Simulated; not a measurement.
**Lattice dynamics of LaAg (Pm-3m)**

Wanted: vibrations and spectra of LaAg (Pm-3m); the cell is already relaxed. After the zone centre comes a 4×4×4 q mesh on a 12×12×12 k mesh.

Program: an electronic-structure code. Level of theory: DFT PBEsol, scalar-relativistic, plane waves, PAW; PAW set soft_1. Results are calculated unless marked as measured.

### 1. Starting point

Symmetry: Pm-3m, No. 221, cubic system. Conventional cell: a = 3.753 Å, b = 3.753 Å, c = 3.753 Å, α = 90.00°, β = 90.00°, γ = 90.00°. La has 8 Ag at 3.25 Å nearest. Ag has 8 La at 3.25 Å nearest. Farther neighbours are not listed.

### 2. Zone-centre response

The cell comes from relaxations at this level that are not shown. The zone centre comes first: it holds the modes that light can see, as far as symmetry allows. No field response is asked, since the mesh shows no gap.

input.yaml reads:

```yaml
crystal:
  lattice:
    - [3.7526062995, 0.0, 0.0]
    - [0.0, 3.7526062995, 0.0]
    - [0.0, 0.0, 3.7526062995]
  atoms:
    - { symbol: La, position: [0.5, 0.5, 0.5] }
    - { symbol: Ag, position: [0.0, 0.0, 0.0] }
kpoints:
  mp_grid: { grid: [12, 12, 12] }
hamiltonian:
  xc: pbesol
  pseudopotentials: { kind: paw, paw: { folder: soft_1 }, xc_functional: pbe }
scf:
  occupations: { method: methfessel_paxton, width: 0.2 }
output:
  eigenvalues: true
phonons:
  method: dfpt
```

Started as:

```console
$ dft run input.yaml --threads 4 --pin off --max-ram 10240MiB --backend cpu --events-out ev --progress --plain --runs-dir out
```

Numbers of over 12 decimals in the logs are rounded to 6 here.

The program printed:

```text
Engine: dft, aarch64-unknown-linux-gnu
Pseudopotentials: kind: paw
Pseudopotential: La, paw, valence charge 11, recommended cutoff 420 eV (normal), soft_1/La.paw
Pseudopotential: Ag, paw, valence charge 19, recommended cutoff 420 eV (normal), soft_1/Ag.paw
Functional definition: PBEsol
  exchange = pbesol_x
  correlation = pbesol_c
Crystal: 2 atoms, lattice volume = 52.844 Å³
Basis set: ecut = 420 eV, 1021 PW (Γ), exchange–correlation on 54×54×54 points (8 copies of the dense FFT grid, shifted against one another)
Bands: 19, of which v1, the nominal top of the filled ones, is band 15 counted from 1 (14 counted from 0)
Symmetry: 48 space group operations
k-points: 196 of 1728 (irreducible under 8 space group operations, time reversal used)
Non-local potential: La, projectors of the file, l = 0: 3, l = 1: 2, l = 2: 2, l = 3: 3
Non-local potential: Ag, projectors of the file, l = 0: 3, l = 1: 2, l = 2: 2, l = 3: 1
PAW form: soft (Blöchl's): semilocal exchange-correlation on the pseudo side does not see the compensation charge
PAW frozen core: La, regenerated for the run's functional, and the local potential with it (the file was generated under x = pbe(κ = 0.804, μ = 0.219515), c = pbe(β = 0.066725))
PAW frozen core: Ag, regenerated for the run's functional, and the local potential with it (the file was generated under x = pbe(κ = 0.804, μ = 0.219515), c = pbe(β = 0.066725))
PAW one-centre angular grid: La, 590 points (default); XC on 64 Gauss nodes
PAW one-centre angular grid: Ag, 590 points (default); XC on 64 Gauss nodes
Initial density: superposition of atomic densities (chi_scale 0.1, normalization cell, long waves kept (reshape's long-wave potential 0.00 eV rms))
Initial wavefunctions: pseudopotential atomic-orbital guess
Functional: x = pbesol(κ = 0.804, μ = 0.123457), c = pbesol(β = 0.046)
SCF iter   1: F=—  HF=-13689.247769 eV  |F-HF|=—  |Δ(HF+E_count)|=         —  Δρ=2.43e-1  dr2=5.18e1  ethr=3.10e-3  ⟨swp⟩=5.9  Hψ=50578  notcnv=0  defer=35
automatic band count: the SCF goes on with 23 bands, as 19 were too few: the levels above may hold too much charge
automatic band count: the SCF goes on with 31 bands, as 23 were too few: they end inside the smearing window of the response
preconditioner: auto → Kerker (q_TF=auto, 2.483 Å⁻¹)  [metal: Δε(μ)=0.003 eV  Ē_g=10.339 eV  σ=0.200 eV  W_gap=0.01  n_scr=18 (ndim 8)  ℏωp=22.8 eV  f_vac=0.000  D(μ)=4.92/eV (n_scr^D=80)]
SCF iter   2: F=—  HF=-13686.404340 eV  |F-HF|=—  |Δ(HF+E_count)|=    2.84e0  S|Δr|=    0.00e0  Δρ=1.35e-1  dr2=1.68e1  ethr=3.10e-3  ⟨swp⟩=2.1  Hψ=11557  notcnv=0  defer=661
SCF iter   3: F=—  HF=-13684.868697 eV  |F-HF|=—  |Δ(HF+E_count)|=    1.54e0  S|Δr|=    0.00e0  Δρ=6.24e-2  dr2=3.73e0  ethr=3.10e-3  ⟨swp⟩=2.0  Hψ=9960  notcnv=0  defer=680
SCF iter   4: F=—  HF=-13684.342673 eV  |F-HF|=—  |Δ(HF+E_count)|=   5.26e-1  S|Δr|=    0.00e0  Δρ=2.34e-2  dr2=4.28e-1  ethr=3.10e-3  ⟨swp⟩=2.3  Hψ=9646  notcnv=0  defer=702
SCF iter   5: F=—  HF=-13684.250184 eV  |F-HF|=—  |Δ(HF+E_count)|=   9.25e-2  S|Δr|=    0.00e0  Δρ=9.76e-3  dr2=7.31e-2  ethr=1.43e-3  ⟨swp⟩=2.0  Hψ=9352  notcnv=0  defer=751
SCF iter   6: F=—  HF=-13684.226448 eV  |F-HF|=—  |Δ(HF+E_count)|=   2.37e-2  S|Δr|=    0.00e0  Δρ=2.65e-3  dr2=4.31e-3  ethr=2.44e-4  ⟨swp⟩=2.0  Hψ=9401  notcnv=0  defer=755
SCF iter   7: F=—  HF=-13684.225340 eV  |F-HF|=—  |Δ(HF+E_count)|=   1.11e-3  S|Δr|=    0.00e0  Δρ=1.31e-3  dr2=1.54e-3  ethr=1.44e-5  ⟨swp⟩=2.0  Hψ=9523  notcnv=0  defer=755
SCF iter   8: F=—  HF=-13684.225044 eV  |F-HF|=—  |Δ(HF+E_count)|=   2.96e-4  S|Δr|=    0.00e0  Δρ=5.43e-4  dr2=2.95e-4  ethr=5.12e-6  ⟨swp⟩=1.2  Hψ=5414  notcnv=0  defer=755
SCF iter   9: F=—  HF=-13684.224971 eV  |F-HF|=—  |Δ(HF+E_count)|=   7.34e-5  S|Δr|=    0.00e0  Δρ=7.23e-5  dr2=2.80e-6  ethr=9.83e-7  ⟨swp⟩=2.6  Hψ=6837  notcnv=0  defer=755
SCF iter  10: F=—  HF=-13684.224963 eV  |F-HF|=—  |Δ(HF+E_count)|=   8.14e-6  S|Δr|=    0.00e0  Δρ=2.24e-5  dr2=4.71e-7  ethr=9.32e-9  ⟨swp⟩=2.0  Hψ=8068  notcnv=0  defer=755
SCF iter  11: F=—  HF=-13684.224963 eV  |F-HF|=—  |Δ(HF+E_count)|=   1.05e-7  S|Δr|=    0.00e0  Δρ=7.82e-6  dr2=5.71e-8  ethr=1.57e-9  ⟨swp⟩=1.6  Hψ=5674  notcnv=0  defer=755
SCF iter  12: F=—  HF=-13684.224963 eV  |F-HF|=—  |Δ(HF+E_count)|=   1.55e-8  S|Δr|=    0.00e0  Δρ=8.43e-7  dr2=5.01e-10  ethr=1.90e-10  ⟨swp⟩=2.2  Hψ=6765  notcnv=0  defer=755
SCF iter  13: F=-13684.224963 eV  HF=-13684.224963 eV  |F-HF|=3.64e-12  |Δ(HF+E_count)|=  2.11e-10  S|Δr|=    0.00e0  Δρ=1.10e-7  dr2=6.91e-12  ethr=1.00e-12  ⟨swp⟩=11.7  Hψ=34945  notcnv=0
SCF 1 converged in 13 iterations: F = -13684.224963 eV  dr2 = 6.91e-12
  greatest PAW one-centre occupation: 1.001 electrons in one spin orbital (limit 2), on the Ag atom at site 1 (counted from 0), in its partial waves of l = 0
DFPT response loops at Γ: preconditioner auto → Kerker (q_TF=auto, 2.483 Å⁻¹) (partly filled bands, converged f_vac=0.000); β = 1.00, the filter's whole step (`scf.mixing.beta` (0.50) is not read by the response loops under this deck's `scf.mixing.preconditioner`; to damp them name `kerker` or `kerker_dos`, under which they read `scf.mixing.beta`, and type it under 1.00, their step now; both keys bind the ground state too); Broyden in place of MSR1
SCF converged after 13 iterations
Stability not checked: this state was not tested for a lower state beside it, because cold or Methfessel-Paxton smearing, or corrected tetrahedra, fill the levels in a way that the test cannot read (fill_not_monotonic; see scf.lower_state_search)
Free energy (F): -13684.224963 eV
Harris-Foulkes:  -13684.224963 eV  (|F-HF|=3.64e-12)
Internal energy: -13684.227410 eV  (E = F + TS)
E sigma→0 (E₀):  -13684.225575 eV
Entropy (-TS):   0.002447 eV (1.224 meV/atom)
Fermi energy:    13.383075 eV
--- Per-component energies (eV) ---
  E_band       = -339.651831
  E_kinetic    = 653.409223
  E_local      = -3159.399839  (includes V_loc(G=0)·N_el)
  E_nonlocal   = 122.752240
  E_hartree    = 1481.991922
  E_xc         = -300.061808
  E_vxc        = -345.756589  (∫ρ·V_xc dr)
  E_paw        = -9216.412073  (= ΣΔE_a)
  E_vpaw       = -574.641165  (= ΣTr[D̂ρ^β])
  E_aug_tail   = 0.000362  (compensation charges beyond the density's cutoff)
  E_ewald      = -3266.999214
  E_core_change = 0.491776  (= ΣΔE_core)
  E_smearing   = 0.002447  (= −TS)
  E_closure    = -0.000000  (closes the sum)
  Σ components = -13684.224963   (vs F -13684.224963, Δ=0.00e0)
--- Band table (eV; the first three rows and the last of 196) ---
  k-point 0: bands = [... 11 lower, 8.6888, 8.6888, 8.6888, 13.5466, 13.5466, 14.9678, 14.9678, 14.9678, ... 12 higher]
  k-point 1: bands = [... 11 lower, 8.6871, 8.6871, 8.6924, 13.5262, 13.6065, 14.9269, 14.9658, 14.9658, ... 12 higher]
  k-point 2: bands = [... 11 lower, 8.6833, 8.6833, 8.7024, 13.4692, 13.7282, 14.8062, 14.9558, 14.9558, ... 12 higher]
  k-point 195: bands = [... 11 lower, 9.1010, 9.1010, 11.5995, 11.5995, 11.5995, 13.4475, 15.0191, 15.0191, ... 12 higher]
--- Phonons (Γ-DFPT): 2 representative perturbations + reference, on 196 of 1728 k-points (Σ response iterations 6) ---
  k mesh reduced under 8 symmetry operations, with k and −k counted as one. Each operation leaves every solved perturbation unchanged. A smaller set is not used because it would not reduce the number of displacements times k-points to solve
  ASR residual: 2.826e-5 → 0.000e0 eV/Å²; symmetrization residual: 6.229e-6 eV/Å²
  ASR residual per site (eV/Å²): 2.83e-5 2.30e-5
  Γ frequencies (cm⁻¹): 0.00 0.00 0.00 103.69 103.69 103.69
  non-analytic LO–TO correction: not included (Born effective charges unavailable; polar crystals: no LO–TO splitting at Γ)
```

Elapsed: 18 s, on 4 threads of Arm Neoverse V2, shared host; peak memory 0.97 GiB.

This step gave:

| Quantity | Value |
| --- | --- |
| volume per atom | 26.42 Å³ |
| gap on the k-mesh | 0 eV |
| sum-rule residual before enforcement | 2.83e-5 eV/Å² |
| point group | m-3m |
| highest optical mode at the zone centre (no LO-TO term) | 103.7 cm⁻¹ |
| lowest optical zone-centre mode | 103.7 cm⁻¹ |

Patterns of degenerate modes are one choice out of their space. Modes at Γ, with each element's share of the kinetic energy:

| mode | frequency (cm⁻¹) | symmetry | La % | Ag % |
| --- | --- | --- | --- | --- |
| 1 | 0.0 | acoustic | 56 | 44 |
| 2 | 0.0 | acoustic | 56 | 44 |
| 3 | 0.0 | acoustic | 56 | 44 |
| 4 | 103.7 | T1u | 44 | 56 |
| 5 | 103.7 | T1u | 44 | 56 |
| 6 | 103.7 | T1u | 44 | 56 |

Displacements in mode 6 (103.7 cm⁻¹), the largest set to 1:
```
La1  0.00  0.00 -0.78
Ag2  0.00  0.00  1.00
```

Before it was imposed, the acoustic sum rule was missed by 2.8e-5 eV/Å². Small misses are needed for a sound result but don't prove that mesh and cutoff are converged. The lowest optical mode is real, 104 cm⁻¹.

[end of part 1 of 2]

[Logs are printed without paths, hosts, clocks, repeated set-up lines and the standing remarks that a program may print on its own settings, such as how far it seeks lower states.]

[Hosts, paths, dates, database ids (printed as entryN), source tags and the programs' standing remarks are cut or masked in the printed files.]
